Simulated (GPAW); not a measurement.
## ZnO (zincite): convergence and level of theory in optics

Aim: to see which settings the spectrum of ZnO (zincite) depends on, and what each costs.

Calculated with GPAW 26.7.0; DFT, PBE, plane-wave PAW (GPAW data sets), scalar-relativistic, RPA, optical limit.

### Step 1. The structure

The structure is hexagonal, space group P6_3mc (No. 186). Conventional cell: a = 3.249 Å, b = 3.249 Å, c = 5.206 Å, α = 90.00°, β = 90.00°, γ = 120.00°. Zn has 4 O at 1.97 to 1.98 Å nearest. Nearest to O lie 4 Zn at 1.97 to 1.98 Å. Farther neighbours and most contacts between anions are not listed.

### Step 2. Ground state

First the ground state: is it a metal or has it a gap?

This step: DFT, PBE, plane-wave PAW (GPAW data sets), scalar-relativistic, ground state (GPAW 26.7.0).

Input file gs.py:

```python
from ase import Atoms
from ase.dft.bandgap import bandgap
from gpaw import GPAW, PW, FermiDirac

atoms = Atoms(['Zn', 'Zn', 'O', 'O'],
              cell=[[3.249308000000, 0.000000000000, 0.000000000000],
                    [-1.624654000000, 2.813983272700, 0.000000000000],
                    [0.000000000000, 0.000000000000, 5.205709000000]],
              scaled_positions=[[0.666666666700, 0.333333333300, 0.000000000000],
                                [0.333333333300, 0.666666666700, 0.500000000000],
                                [0.333333333300, 0.666666666700, 0.879010000000],
                                [0.666666666700, 0.333333333300, 0.379010000000]],
              pbc=[True, True, True])
atoms.calc = GPAW(mode=PW(550), xc='PBE', kpts={'size': (9, 9, 5), 'gamma': True},
                  occupations=FermiDirac(0.05), maxiter=150, txt='gs.txt')
print('energy (eV)', atoms.get_potential_energy())
print('Fermi level (eV)', atoms.calc.get_fermi_level())
print('valence electrons', atoms.calc.get_number_of_electrons())
print('gap (eV)', bandgap(atoms.calc, output=None)[0])
print('direct gap (eV)', bandgap(atoms.calc, direct=True, output=None)[0])
atoms.calc.write('gs.gpw')
```

The run is started by

```bash
$ OMP_NUM_THREADS=1 python gs.py
```

Numbers of over 12 decimals in the logs are rounded to 6 here.

Output:

```text
__  _  _
 | _ |_)|_||  |
 |__||  | ||/\| - 26.7.0

Versions:
  Python: 3.12.14
  ASE:    3.29.0
  Numpy:  2.5.5
  Scipy:  1.18.1
  Libxc:  7.0.0

Input parameters:
  mode=PW(ecut=550.0),
  kpts=MonkhorstPack(size=(9, 9, 5), gamma=True),
  maxiter=150,
  occupations=Occupations(name='fermi-dirac', width=0.05, fixmagmom=False),
  xc=XC(name='PBE')

Diagonalizing LCAO Hamiltonian
Converting LCAO to pw mode

        O

[...]
|         10 |        -0.364 |     2.000 |
|         11 |        -0.364 |     2.000 |
[...]
|         24 |        18.040 |     0.000 |
|         25 |        18.040 |     0.000 |

Gap: 0.784 eV
Transition (v -> c):
  (s=0, k=0, n=17, [0.00, 0.00, 0.00]) -> (s=0, k=0, n=18, [0.00, 0.00, 0.00])
No difference between direct/indirect transitions

--- standard output ---
energy (eV) -18.093479
Fermi level (eV) 4.351740
valence electrons 36.0
gap (eV) 0.783747
direct gap (eV) 0.783747
[key lines of the parts left out:]
Converged in 10 steps
Free energy:     -18.093481
dipole moment: (-0.000000, 0.000001, -8.242907)  # |e|*Ang
```

Wall time 35 s (1 thread of Arm Neoverse V2, shared host); peak memory 0.18 GiB.

Read-outs, printed or worked out from the files:

| Quantity | Value |
| --- | --- |
| energy | -18.09 eV |
| Fermi energy | 4.352 eV |
| gap on the k-mesh | 0.7837 eV |
| direct gap on the mesh | 0.7837 eV |
| electrons | 36 |

There is a gap, 0.78 eV on this mesh (points off the mesh can give less), so no carriers' term is needed.

### Step 3. Bands for the response

At the fixed density, many empty bands are solved on the mesh of the response, since the spectrum sums over them.

This step: DFT, PBE, plane-wave PAW (GPAW data sets), scalar-relativistic, bands at fixed density (GPAW 26.7.0).

Input file nscf.py:

```python
from ase.dft.bandgap import bandgap
from gpaw import GPAW, FermiDirac

calc = GPAW('gs.gpw').fixed_density(kpts={'size': (12, 12, 7), 'gamma': True}, nbands=52, convergence={'bands': 46},
                                    occupations=FermiDirac(0.001), txt='nscf.txt')
print('gap (eV)', bandgap(calc, output=None)[0])
print('direct gap (eV)', bandgap(calc, direct=True, output=None)[0])
print('top band over the Fermi level (eV)', min(calc.get_eigenvalues(kpt=k)[45] for k in range(len(calc.get_ibz_k_points()))) - calc.get_fermi_level())
calc.write('full.gpw', mode='all')
```

The run is started by

```bash
$ OMP_NUM_THREADS=1 python nscf.py
```

Output:

```text
Diagonalizing LCAO Hamiltonian
Converting LCAO to pw mode
convergence criteria:
- Maximum integral of absolute [eigenst]ate change: 4e-08 eV^2 / valence electron
maximum number of iterations: 150

SCF iterations
|iter     |      energy | eigst |  dens |
|iter:   1||             | +3.72 |       |
|iter:   2||             | +2.60 |       |
|iter:   3||             | +1.96 |       |
[...]
|iter:  15||             | -6.63 |       |
|iter:  16||             | -7.25 |       |
|iter:  17||             | -7.89c|       |
SCF steps: 17
  __  _  _
 | _ |_)|_||  |
 |__||  | ||/\| - 26.7.0

Versions:
  Python: 3.12.14
  ASE:    3.29.0
  Numpy:  2.5.5
  Scipy:  1.18.1
  Libxc:  7.0.0

Input parameters:
  mode=PW(ecut=550.0),
  convergence={'bands': 46},
  gpts=array([18, 18, 30]),
  kpts=MonkhorstPack(size=(12, 12, 7), gamma=True),
  maxiter=150,
  nbands=52,
  occupations=Occupations(name='fermi-dirac', width=0.001, fixmagmom=False),
  parallel={},
  xc=XC(name='PBE')

--- standard output ---
gap (eV) 0.783747
direct gap (eV) 0.783747
top band over the Fermi level (eV) 33.418949
```

Wall time 3.6 min (1 thread); peak memory 0.32 GiB.

### Step 4. Dielectric function, RPA

Local fields let the induced charge screen the field inside the cell, which as a rule lowers ε, most along directions where the density is uneven.

This step: DFT, PBE, plane-wave PAW (GPAW data sets), scalar-relativistic, RPA, optical limit (GPAW 26.7.0).

Input file df.py:

```python
from gpaw.response.df import DielectricFunction

df = DielectricFunction('full.gpw', frequencies={'type': 'nonlinear', 'domega0': 0.03, 'omega2': 8},
                        ecut=70,
                        eta=0.12,
                        nbands=46,
                        txt='df.txt')
for direction in ['x', 'z']:
    df.get_dielectric_function(xc='RPA', direction=direction, filename=f'df_{direction}.csv')
```

The run is started by

```bash
$ OMP_NUM_THREADS=1 python df.py
```

Output:

```text
Using integrator: PointIntegrator
NonLinearFrequencyDescriptor(from 0.000 to 57.067 eV, 482 points)
Nonperiodic BCs:  [False False False]
Using integrator: PointIntegrator
NonLinearFrequencyDescriptor(from 0.000 to 57.067 eV, 482 points)
Nonperiodic BCs:  [False False False]

Calculating chi0 body with:
    Ground state adapter containing:
    Number of spins: 1
    Number of kpoints: 1008
    Number of irreducible kpoints: 112
    Number of completely occupied states: 18
    Number of partially occupied states: 18

    Linear response parametrization:
    q_c: [0.0, 0.0, 0.0]
[...]
Calculating chi0 optical extensions with:
    Ground state adapter containing:
    Number of spins: 1
    Number of kpoints: 1008
    Number of irreducible kpoints: 112
    Number of completely occupied states: 18
    Number of partially occupied states: 18

    Linear response parametrization:
    Number of frequency points: 482
    Planewave cutoff: 70.0
    Number of bands: 46
    Number of planewaves: 67
    Broadening (eta): 0.12
Integrating chi0 head and wings.

Symmetries of q_c:
    Direct symmetries (Uq -> q): 6
    Indirect symmetries (TUq -> q): 6
In total 12 allowed symmetries.

112 groups of equivalent kpoints. 88.888889% reduction.

Integral kind: spectral function wings
```

Run time: 28 s. Hardware: 1 thread; peak memory 0.34 GiB.

This step gave:

- electronic dielectric constant ε∞, mean over x, y and z (by symmetry where fewer were run): 5.33

The Im ε has structure finer than the step of the table below, so its rows give means over 0.5 eV, whole bins alone (the curve runs from 0 to 14.0 eV). Peaks (eV: height): E ∥ x 1.38: 2.43, 1.80: 2.47, 2.66: 2.28, 6.02: 2.69, 7.21: 2.79, 10.31: 4.16, 11.94: 3.29; E ∥ z 1.49: 2.85, 5.92: 3.29, 6.93: 3.47, 8.09: 2.76, 10.74: 3.43, 12.18: 4.13, 13.69: 4.00.

Sum at mesh points, not converged in k; values under the direct gap are tails of Lorentzian lines. The Im ε by photon energy; means over each step:

```csv
photon energy (eV),E ∥ x,E ∥ z
0.5,0.541,0.327
1.0,1.12,1.09
1.5,1.82,1.88
2.0,1.54,1.58
2.5,1.96,2.08
3.0,1.15,1.24
3.5,1.82,2.05
4.0,1.33,1.40
4.5,1.64,1.80
5.0,1.72,1.75
5.5,1.59,1.44
6.0,2.52,2.65
6.5,2.39,2.46
7.0,2.69,3.09
7.5,2.24,2.46
8.0,2.11,2.34
8.5,1.93,2.23
9.0,2.18,2.42
9.5,2.70,2.34
10.0,3.58,2.04
10.5,3.89,2.87
11.0,3.69,3.00
11.5,2.98,2.98
12.0,3.17,3.64
12.5,2.96,3.87
13.0,2.89,3.66
13.5,2.85,3.52
```

### Step 5. ALDA kernel with scissors of 2 eV

ALDA on top of RPA lets exchange and correlation respond too.

This step: DFT, PBE, plane-wave PAW (GPAW data sets), scalar-relativistic, linear-response TDDFT with the ALDA kernel, optical limit (GPAW 26.7.0).

df.py, as its differences from that of step 4:

```diff
@@ -6,4 +6,5 @@
                         nbands=46,
+                        eshift=2,
                         txt='df.txt')
 for direction in ['x', 'z']:
-    df.get_dielectric_function(xc='RPA', direction=direction, filename=f'df_{direction}.csv')
+    df.get_dielectric_function(xc='ALDA', direction=direction, filename=f'df_{direction}.csv')
```

The run is started by

```bash
$ OMP_NUM_THREADS=1 python df.py
```

Output:

```text
Using integrator: PointIntegrator
NonLinearFrequencyDescriptor(from 0.000 to 57.067 eV, 482 points)
Nonperiodic BCs:  [False False False]
Using integrator: PointIntegrator
NonLinearFrequencyDescriptor(from 0.000 to 57.067 eV, 482 points)
Nonperiodic BCs:  [False False False]

Calculating chi0 body with:
    Ground state adapter containing:
    Number of spins: 1
    Number of kpoints: 1008
    Number of irreducible kpoints: 112
    Number of completely occupied states: 18
    Number of partially occupied states: 18

    Linear response parametrization:
    q_c: [0.0, 0.0, 0.0]
[...]
Calculating chi0 optical extensions with:
    Ground state adapter containing:
    Number of spins: 1
    Number of kpoints: 1008
    Number of irreducible kpoints: 112
    Number of completely occupied states: 18
    Number of partially occupied states: 18

    Linear response parametrization:
    Number of frequency points: 482
    Planewave cutoff: 70.0
    Number of bands: 46
    Number of planewaves: 67
    Broadening (eta): 0.12
Integrating chi0 head and wings.

Symmetries of q_c:
    Direct symmetries (Uq -> q): 6
    Indirect symmetries (TUq -> q): 6
In total 12 allowed symmetries.

112 groups of equivalent kpoints. 88.888889% reduction.

Integral kind: spectral function wings
```

Run time: 33 s. Hardware: 1 thread; peak memory 0.71 GiB.

This step gave:

| Quantity | Value |
| --- | --- |
| electronic dielectric constant ε∞, mean over x, y and z (by symmetry where fewer were run) | 3.940 |
| main peak of Im epsilon, first axis | 12.31 eV |

The Im ε, E ∥ x has structure finer than the step of the table below, so its rows give means over 0.5 eV, whole bins alone (the curve runs from 0 to 14.0 eV). Peaks (eV: height): base run 1.38: 2.43, 1.80: 2.47, 2.66: 2.28, 6.02: 2.69, 7.21: 2.79, 10.31: 4.16, 11.94: 3.29; ALDA kernel with scissors of 2 eV 3.38: 2.50, 3.81: 2.53, 4.65: 2.36, 5.47: 2.09, 7.97: 2.86, 9.09: 2.92, 12.34: 4.28.

The runs together, line E ∥ x. Im ε, E ∥ x against photon energy; means over each step:

```csv
photon energy (eV),base run,ALDA kernel with scissors of 2 eV
0.5,0.541,0.0103
1.0,1.12,0.0231
1.5,1.82,0.0442
2.0,1.54,0.0967
2.5,1.96,0.599
3.0,1.15,1.18
3.5,1.82,1.89
4.0,1.33,1.60
4.5,1.64,2.05
5.0,1.72,1.22
5.5,1.59,1.91
6.0,2.52,1.40
6.5,2.39,1.74
7.0,2.69,1.83
7.5,2.24,1.71
8.0,2.11,2.69
8.5,1.93,2.55
9.0,2.18,2.85
9.5,2.70,2.33
10.0,3.58,2.20
10.5,3.89,2.04
11.0,3.69,2.30
11.5,2.98,2.87
12.0,3.17,3.78
12.5,2.96,4.00
13.0,2.89,3.76
13.5,2.85,3.05
```

ε∞ goes from 5.33 to 3.94, at about the same cost with the bands' step included (this step alone took 33 s, against 28 s). Kernel and scissors change together here, so their effects are mixed.

### Step 6. Outcome

| Property | Result |
| --- | --- |
| electronic dielectric constant ε∞, mean over x, y and z (by symmetry where fewer were run) (RPA) | 5.33 |

**Reading.** ε∞ moves in “ALDA kernel with scissors of 2 eV” (-26 %). On the mesh the gap is 0.78 eV and the least direct gap 0.78 eV. In the base spectrum excitons and phonon-assisted transitions are missing; PBE gaps are as a rule too small, which pulls the onset down and ε∞ up. In this version of GPAW the matrix elements of the optical limit are incomplete, which can lower ε − 1 by up to a tenth where first-row anions or d states rule, and shift it by more in d metals. In the base run the sum runs over mesh points 0.19 Å⁻¹ apart with no interpolation, so peaks are partly noise of the mesh; over so small a direct gap single mesh points weigh heavily, so ε∞, n and their changes from run to run can be far off.

[Machine, clock and banner lines and Python warnings are left out of the logs.]

[Logs are printed without paths, hosts, clocks, repeated set-up lines and the standing remarks that a program may print on its own settings, such as how far it seeks lower states.]

[Hosts, paths, dates, database ids (printed as entryN), source tags and the programs' standing remarks are cut or masked in the printed files.]
